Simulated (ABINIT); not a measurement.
# Converging GW for MgO (P6_3mc) in ABINIT

Wanted: a converged G0W0 gap of MgO (P6_3mc), or an estimate of the limit.

Program: ABINIT 10.8.3. Level of theory: LDA and many-body steps on it, plane waves. Results are calculated unless marked as measured.

## Step 1: The structure

It takes space group P6_3mc (No. 186, hexagonal). Conventional cell: a = 3.308 Å, b = 3.308 Å, c = 4.983 Å, α = 90.00°, β = 90.00°, γ = 120.00°. Nearest to Mg lie 4 O at 1.97 to 1.99 Å. O has 4 Mg at 1.97 to 1.99 Å nearest. Farther neighbours and most contacts between anions are not listed.

The cell and positions are those that the Materials Project relaxed with its own functionals (PBE, PBE+U or r2SCAN), kept fixed. This is not the form that MgO usually takes at ambient conditions.

## Step 2: Empty states on the mesh, 3×3×4 mesh, 881 bands

This step: ABINIT 10.8.3; DFT, LDA, plane waves, norm-conserving pseudopotentials.

The sums over transitions need many empty states on a uniform mesh; this step solves for them.

Input file run.abi:

```
acell 3*1.0 Angstrom
rprim 
  3.307786986490 0.000000000027 0.000000000000
  -1.653893493269 2.864627560595 0.000000000000
  0.000000000000 0.000000000000 4.982881670000
ntypat 2
znucl 12 8
natom 4
typat 1 1 2 2
xred 
  0.333333333333 0.666666666667 0.002159740000
  0.666666666667 0.333333333333 0.502159740000
  0.333333333333 0.666666666667 0.402440260000
  0.666666666667 0.333333333333 0.902440260000
pp_dirpath "pseudos"
pseudos "Mg.upf, O.upf"
ecut 38
ngkpt 3 3 4
nshiftk 1
shiftk 0 0 0
kptopt 1
chksymbreak 0
irdden 1
istwfk *1
nband 881
prtvol 0
optdriver 6
gwr_task "HDIAGO"
paral_kgb 0
occopt 1
indata_prefix "in"
outdata_prefix "out"
tmpdata_prefix "tmp"
```

On the command line:

```sh
OMP_NUM_THREADS=1 mpirun -n 4 abinit run.abi > log
```

The log of the run:

```text
.Version 10.8.3 of ABINIT. v10.8.2 released Aug 2026.

 Symmetries : space group P6_3 m c (#186); Bravais hP (primitive hexag.)
[... echo of the input left out ...]
== DATASET  1 ==================================================================
-   mpi_nproc: 4, omp_nthreads: 1 (-1 if OMP is not activated)

--- !DatasetInfo
iteration_state: {dtset: 1, }
dimensions: {natom: 4, nkpt: 9, mband: 881, nsppol: 1, nspinor: 1, nspden: 1, mpw: 3588, }
cutoff_energies: {ecut:  38.0, pawecutdg:  -1.0, }
[...]
Direct band gap semiconductor
 Fundamental gap:     3.379 (eV)
   VBM:     1.988 (eV) at k: [ 0.0000E+00,  0.0000E+00,  0.0000E+00]
   CBM:     5.367 (eV) at k: [ 0.0000E+00,  0.0000E+00,  0.0000E+00]
 Direct gap:         3.379 (eV) at k: [ 0.0000E+00,  0.0000E+00,  0.0000E+00]

== END DATASET(S) ==============================================================
================================================================================

 -outvars: echo values of variables after computation  --------
           etotal      0.0000000000E+00
            nband         881
             nkpt           9
          spgroup         186
 [... the other variables as echoed above ...]

 Calculation completed.
```

It took 1.9 min on 4 MPI ranks of Arm Neoverse V1, shared host; peak memory 3.1 GiB; 7.7 min of CPU time.

Numbers from this step:

- gap: 3.379 eV
- k of the valence top: 0, 0, 0
- k of the conduction bottom: 0, 0, 0
- least direct gap: 3.379 eV
- k points computed: 9
- lowest point of the top converged band, above the valence top: 385.2479 eV

On this mesh the gap is 3.379 eV.

The density comes from a self-consistent run that is not shown.

## Step 3: Screening, 3×3×4 mesh, 123 bands, screening to 125.2 eV

The RPA dielectric matrix is built and inverted for each q.

This step: RPA screening on LDA, plane waves, norm-conserving pseudopotentials.

run.abi: that of step 2 with these lines changed.

```diff
@@ -22,10 +22,11 @@
 chksymbreak 0
-irdden 1
 istwfk *1
-nband 881
-prtvol 0
-optdriver 6
-gwr_task "HDIAGO"
-paral_kgb 0
 occopt 1
+irdwfk 1
+optdriver 3
+nband 123
+ecuteps 4.6
+inclvkb 2
+awtr 1
+symchi 1
 indata_prefix "in"
```

The log of the run:

```text
.Version 10.8.3 of ABINIT. v10.8.2 released Aug 2026.

 Symmetries : space group P6_3 m c (#186); Bravais hP (primitive hexag.)
[... echo of the input left out ...]
== DATASET  1 ==================================================================
-   mpi_nproc: 4, omp_nthreads: 1 (-1 if OMP is not activated)

--- !DatasetInfo
iteration_state: {dtset: 1, }
dimensions: {natom: 4, nkpt: 9, mband: 123, nsppol: 1, nspinor: 1, nspden: 1, mpw: 3588, }
cutoff_energies: {ecut:  38.0, pawecutdg:  -1.0, }
electrons: {nelect:   3.20000000E+01, charge:   0.00000000E+00, occopt:   1.00000000E+00, tsmear:   1.00000000E-02, }

 SCREENING: Calculation of the susceptibility and dielectric matrices

 Based on a program developped by R.W. Godby, V. Olevano, G. Onida, and L. Reining.
 Incorporated in ABINIT by V. Olevano, G.-M. Rignanese, and M. Torrent.
.Using double precision arithmetic ; gwpc =  8

[... cell and pseudopotentials left out ...]
--------------------------------------------------------------------------------

 ==== K-mesh for the wavefunctions ====
 Number of points in the irreducible wedge :     9
[... list of points left out ...]
 Together with 12 symmetry operations and time-reversal symmetry
 yields    36 points in the full Brillouin Zone.

 ==== Q-mesh for the screening function ====
 Number of points in the irreducible wedge :     9
[... list of points left out ...]
 Together with 12 symmetry operations and time-reversal symmetry
 yields    36 points in the full Brillouin Zone.

 setmesh: FFT mesh size selected  =    24x   24x   36
          total number of points  =        20736

 vcoul_init : cutoff-mode = AUXILIARY_FUNCTION
 q-points for optical limit:   1
     1)      0.000010    0.000020    0.000030

- screening: taking advantage of time-reversal symmetry
- Maximum band index for partially occupied states nbvw = 16
- Remaining bands to be divided among processors   nbcw = 107
- Number of bands treated by each node ~26

 Number of electrons calculated from density =   32.0000; Expected =   32.0000
 average of density, n =  0.100431
 r_s =    1.3346
 omega_plasma =   30.5696 [eV]

 calculating chi0 at frequencies [eV] :
  1    0.000000E+00    0.000000E+00
  2    0.000000E+00    3.056956E+01

--------------------------------------------------------------------------------
  q-point number  1        q = ( 0.000000, 0.000000, 0.000000) [r.l.u.]
--------------------------------------------------------------------------------
[... chi0 elements left out ...]
 For q-point:  0.000010 0.000020 0.000030
  dielectric constant =   3.1017
  dielectric constant without local fields =   3.3294

  Average fulfillment of the sum rule on Im[epsilon] for q-point    1 :     60.77  [%]
[... wings left out ...]
  q-point number  2        q = ( 0.333333, 0.000000, 0.000000) [r.l.u.]
--------------------------------------------------------------------------------
[... chi0 elements left out ...]
  Average fulfillment of the sum rule on Im[epsilon] for q-point    2 :     65.59  [%]

 [... 7 further q-points ...]
```

Elapsed: 32 s, on 4 MPI ranks; peak memory 0.84 GiB.

Numbers from this step:

* ε∞ with local fields, on this mesh, along the program's q direction: 3.102
* the same without local fields: 3.329
* plasma frequency: 30.57 eV
* plane waves in the screening matrix: 135

Local fields lower ε∞ by 7 %. On a Γ-centred mesh this coarse the value itself is usually too large, while a short band sum pulls it down.

## Step 4: 123 bands, 125.2 eV

The self-energy is evaluated for the states that the input lists, and the levels follow from it, in one-shot runs by the linearised quasiparticle equation.

This step: G0W0 on LDA, plane waves, norm-conserving pseudopotentials.

run.abi: that of step 3 with these lines changed.

```diff
@@ -25,8 +25,17 @@
 irdwfk 1
-optdriver 3
+optdriver 4
 nband 123
+gwcalctyp 0
+ecutsigx 38
+symsigma 1
+nkptgw 2
+kptgw 
+  0.0000000000 0.0000000000 0.0000000000
+  0.0000000000 0.0000000000 0.5000000000
+bdgw 
+  14 18
+  13 18
 ecuteps 4.6
-inclvkb 2
-awtr 1
-symchi 1
+irdscr 1
+ppmodel 1
 indata_prefix "in"
```

The log of the run:

```text
.Version 10.8.3 of ABINIT. v10.8.2 released Aug 2026.

 Symmetries : space group P6_3 m c (#186); Bravais hP (primitive hexag.)
[... echo of the input left out ...]
== DATASET  1 ==================================================================
-   mpi_nproc: 4, omp_nthreads: 1 (-1 if OMP is not activated)

--- !DatasetInfo
iteration_state: {dtset: 1, }
dimensions: {natom: 4, nkpt: 9, mband: 123, nsppol: 1, nspinor: 1, nspden: 1, mpw: 3588, }
cutoff_energies: {ecut:  38.0, pawecutdg:  -1.0, }
electrons: {nelect:   3.20000000E+01, charge:   0.00000000E+00, occopt:   1.00000000E+00, tsmear:   1.00000000E-02, }

 SIGMA: Calculation of the GW corrections

 Based on a program developped by R.W. Godby, V. Olevano, G. Onida, and L. Reining.
 Incorporated in ABINIT by V. Olevano, G.-M. Rignanese, and M. Torrent.
.Using double precision arithmetic ; gwpc =  8

[... cell and pseudopotentials left out ...]
--------------------------------------------------------------------------------

 ==== K-mesh for the wavefunctions ====
 Number of points in the irreducible wedge :     9
[... list of points left out ...]
 Together with 12 symmetry operations and time-reversal symmetry
 yields    36 points in the full Brillouin Zone.

 ==== Q-mesh for screening function ====
 Number of points in the irreducible wedge :     9
[... list of points left out ...]
 Together with 12 symmetry operations and time-reversal symmetry
 yields    36 points in the full Brillouin Zone.

 vcoul_init : cutoff-mode = AUXILIARY_FUNCTION
 q-points for optical limit:   1
     1)      0.000010    0.000020    0.000030
 setmesh: FFT mesh size selected  =    32x   32x   54
          total number of points  =        55296

 Number of electrons calculated from density =   32.0000; Expected =   32.0000
 average of density, n =  0.100431
 r_s =    1.3346
 omega_plasma =   30.5696 [eV]

 === KS Band Gaps ===
  >>>> For spin  1
   Minimum direct gap =   3.3793 [eV], located at k-point      :   0.0000  0.0000  0.0000
   Fundamental gap    =   3.3793 [eV], Top of valence bands at :   0.0000  0.0000  0.0000
                                       Bottom of conduction at :   0.0000  0.0000  0.0000
 SIGMA fundamental parameters:
 PLASMON POLE MODEL  1
 number of plane-waves for SigmaX                 3549
 number of plane-waves for SigmaC and W            135
 number of plane-waves for wavefunctions          3549
 number of bands                                   123
 number of independent spin polarizations            1
 number of spinorial components                      1
 number of k-points in IBZ                           9
 number of q-points in IBZ                           9
 number of symmetry operations                      12
 number of k-points in BZ                           36
 number of q-points in BZ                           36
 number of frequencies for dSigma/dE                 9
 frequency step for dSigma/dE [eV]                0.25
 number of omega for Sigma on real axis              0
 max omega for Sigma on real axis  [eV]           0.00
 zcut for avoiding poles [eV]                     0.10

 EPSILON^-1 parameters (SCR file):
 dimension of the eps^-1 matrix on file            135
 dimension of the eps^-1 matrix used               135
 number of plane-waves for wavefunctions          3549
 number of bands                                   123
 number of q-points in IBZ                           9
 number of frequencies                               2
 number of real frequencies                          1
 number of imag frequencies                          1

 matrix elements of self-energy operator (all in [eV])

 Perturbative Calculation

--- !SelfEnergy_ee
iteration_state: {dtset: 1, }
kpoint     : [   0.000,    0.000,    0.000, ]
spin       : 1
KS_gap     :    3.379
QP_gap     :    5.475
Delta_QP_KS:    2.096
data: !SigmaeeData |
     Band     E0 <VxcDFT>   SigX SigC(E0)      Z dSigC/dE  Sig(E)    E-E0       E
       14   1.542 -19.106 -24.535   4.101   0.794  -0.260 -20.160  -1.055   0.487
       15   1.542 -19.106 -24.535   4.101   0.794  -0.260 -20.160  -1.055   0.487
       16   1.988 -19.452 -24.498   3.891   0.798  -0.254 -20.373  -0.921   1.067
       17   5.367 -11.255  -6.887  -2.999   0.858  -0.166 -10.080   1.175   6.543
       18  10.323 -11.129  -5.519  -3.736   0.857  -0.167  -9.523   1.606  11.929

--- !SelfEnergy_ee
iteration_state: {dtset: 1, }
kpoint     : [   0.000,    0.000,    0.500, ]
spin       : 1
KS_gap     :    6.495
QP_gap     :    9.047
Delta_QP_KS:    2.552
data: !SigmaeeData |
     Band     E0 <VxcDFT>   SigX SigC(E0)      Z dSigC/dE  Sig(E)    E-E0       E
       13   1.365 -18.976 -24.465   4.125   0.793  -0.261 -20.057  -1.082   0.284
       14   1.365 -18.976 -24.465   4.125   0.793  -0.261 -20.057  -1.082   0.284
       15   1.365 -18.976 -24.465   4.125   0.793  -0.261 -20.057  -1.082   0.284
       16   1.365 -18.976 -24.465   4.125   0.793  -0.261 -20.057  -1.082   0.284
       17   7.860 -13.022  -8.208  -3.070   0.844  -0.185 -11.551   1.471   9.331
       18   7.860 -13.022  -8.208  -3.070   0.844  -0.185 -11.551   1.471   9.331

== END DATASET(S) ==============================================================
================================================================================

 -outvars: echo values of variables after computation  --------
           etotal      0.0000000000E+00
            nband         123
             nkpt           9
          spgroup         186
 [... the other variables as echoed above ...]

 Calculation completed.
```

It took 6 s on 4 MPI ranks; peak memory 0.52 GiB.

Numbers from this step:

```yaml
g0w0_gap_on_the_points_computed: 5.476 eV
starting_gap_on_the_mesh: 3.379 eV
k_of_the_valence_top: 0, 0, 0
k_of_the_conduction_bottom: 0, 0, 0
z_at_the_valence_top: 0.798
z_at_the_conduction_bottom: 0.858
least_direct_g0w0_gap_on_the_computed_points: 5.476 eV
```

The gap on the mesh goes from 3.38 eV to 5.48 eV, a correction of +2.10 eV.

## Step 5: Screening, 3×3×4 mesh, 186 bands, screening to 170.3 eV

This step: RPA screening on LDA, plane waves, norm-conserving pseudopotentials.

run.abi: that of step 4 with these lines changed.

```diff
@@ -25,17 +25,8 @@
 irdwfk 1
-optdriver 4
-nband 123
-gwcalctyp 0
-ecutsigx 38
-symsigma 1
-nkptgw 2
-kptgw 
-  0.0000000000 0.0000000000 0.0000000000
-  0.0000000000 0.0000000000 0.5000000000
-bdgw 
-  14 18
-  13 18
-ecuteps 4.6
-irdscr 1
-ppmodel 1
+optdriver 3
+nband 186
+ecuteps 6.26
+inclvkb 2
+awtr 1
+symchi 1
 indata_prefix "in"
```

The log of the run:

```text
.Version 10.8.3 of ABINIT. v10.8.2 released Aug 2026.

 Symmetries : space group P6_3 m c (#186); Bravais hP (primitive hexag.)
[... echo of the input left out ...]
== DATASET  1 ==================================================================
-   mpi_nproc: 4, omp_nthreads: 1 (-1 if OMP is not activated)

--- !DatasetInfo
iteration_state: {dtset: 1, }
dimensions: {natom: 4, nkpt: 9, mband: 186, nsppol: 1, nspinor: 1, nspden: 1, mpw: 3588, }
cutoff_energies: {ecut:  38.0, pawecutdg:  -1.0, }
electrons: {nelect:   3.20000000E+01, charge:   0.00000000E+00, occopt:   1.00000000E+00, tsmear:   1.00000000E-02, }

 SCREENING: Calculation of the susceptibility and dielectric matrices

 Based on a program developped by R.W. Godby, V. Olevano, G. Onida, and L. Reining.
 Incorporated in ABINIT by V. Olevano, G.-M. Rignanese, and M. Torrent.
.Using double precision arithmetic ; gwpc =  8

[... cell and pseudopotentials left out ...]
--------------------------------------------------------------------------------

 ==== K-mesh for the wavefunctions ====
 Number of points in the irreducible wedge :     9
[... list of points left out ...]
 Together with 12 symmetry operations and time-reversal symmetry
 yields    36 points in the full Brillouin Zone.

 ==== Q-mesh for the screening function ====
 Number of points in the irreducible wedge :     9
[... list of points left out ...]
 Together with 12 symmetry operations and time-reversal symmetry
 yields    36 points in the full Brillouin Zone.

 setmesh: FFT mesh size selected  =    24x   24x   40
          total number of points  =        23040

 vcoul_init : cutoff-mode = AUXILIARY_FUNCTION
 q-points for optical limit:   1
     1)      0.000010    0.000020    0.000030

- screening: taking advantage of time-reversal symmetry
- Maximum band index for partially occupied states nbvw = 16
- Remaining bands to be divided among processors   nbcw = 170
- Number of bands treated by each node ~42

 Number of electrons calculated from density =   32.0000; Expected =   32.0000
 average of density, n =  0.100431
 r_s =    1.3346
 omega_plasma =   30.5696 [eV]

 calculating chi0 at frequencies [eV] :
  1    0.000000E+00    0.000000E+00
  2    0.000000E+00    3.056956E+01

--------------------------------------------------------------------------------
  q-point number  1        q = ( 0.000000, 0.000000, 0.000000) [r.l.u.]
--------------------------------------------------------------------------------
[... chi0 elements left out ...]
 For q-point:  0.000010 0.000020 0.000030
  dielectric constant =   3.0864
  dielectric constant without local fields =   3.3341

  Average fulfillment of the sum rule on Im[epsilon] for q-point    1 :     71.37  [%]
[... wings left out ...]
  q-point number  2        q = ( 0.333333, 0.000000, 0.000000) [r.l.u.]
--------------------------------------------------------------------------------
[... chi0 elements left out ...]
  Average fulfillment of the sum rule on Im[epsilon] for q-point    2 :     75.50  [%]

 [... 7 further q-points ...]
```

Elapsed: 63 s, on 4 MPI ranks; peak memory 1.1 GiB.

This step gave:

| Quantity | Value |
| --- | --- |
| ε∞ with local fields, on this mesh, along the program's q direction | 3.086 |
| the same without local fields | 3.334 |
| plasma frequency | 30.57 eV |
| plane waves in the screening matrix | 251 |

[end of part 1 of 2]

[Paths, hosts, dates, memory and timing lines, banners, echoed tables and standing remarks are left out of the program output.]

[Logs are printed without paths, hosts, clocks, repeated set-up lines and the standing remarks that a program may print on its own settings, such as how far it seeks lower states.]

[Runs of the session that timed out or met a known fault of the program may be left out.]

[Hosts, paths, dates, database ids (printed as entryN), source tags and the programs' standing remarks are cut or masked in the printed files.]

[G0W0 gaps are taken among the corrected bands and points alone; a level outside them can change the order at an edge.]

[Where the unnamed code stands beside ABINIT at settings called matched, ABINIT's density can come from a denser mesh and the files from another edition; pairs whose starting gaps differed by over 0.03 eV were left out, so agreement reads better than it is.]
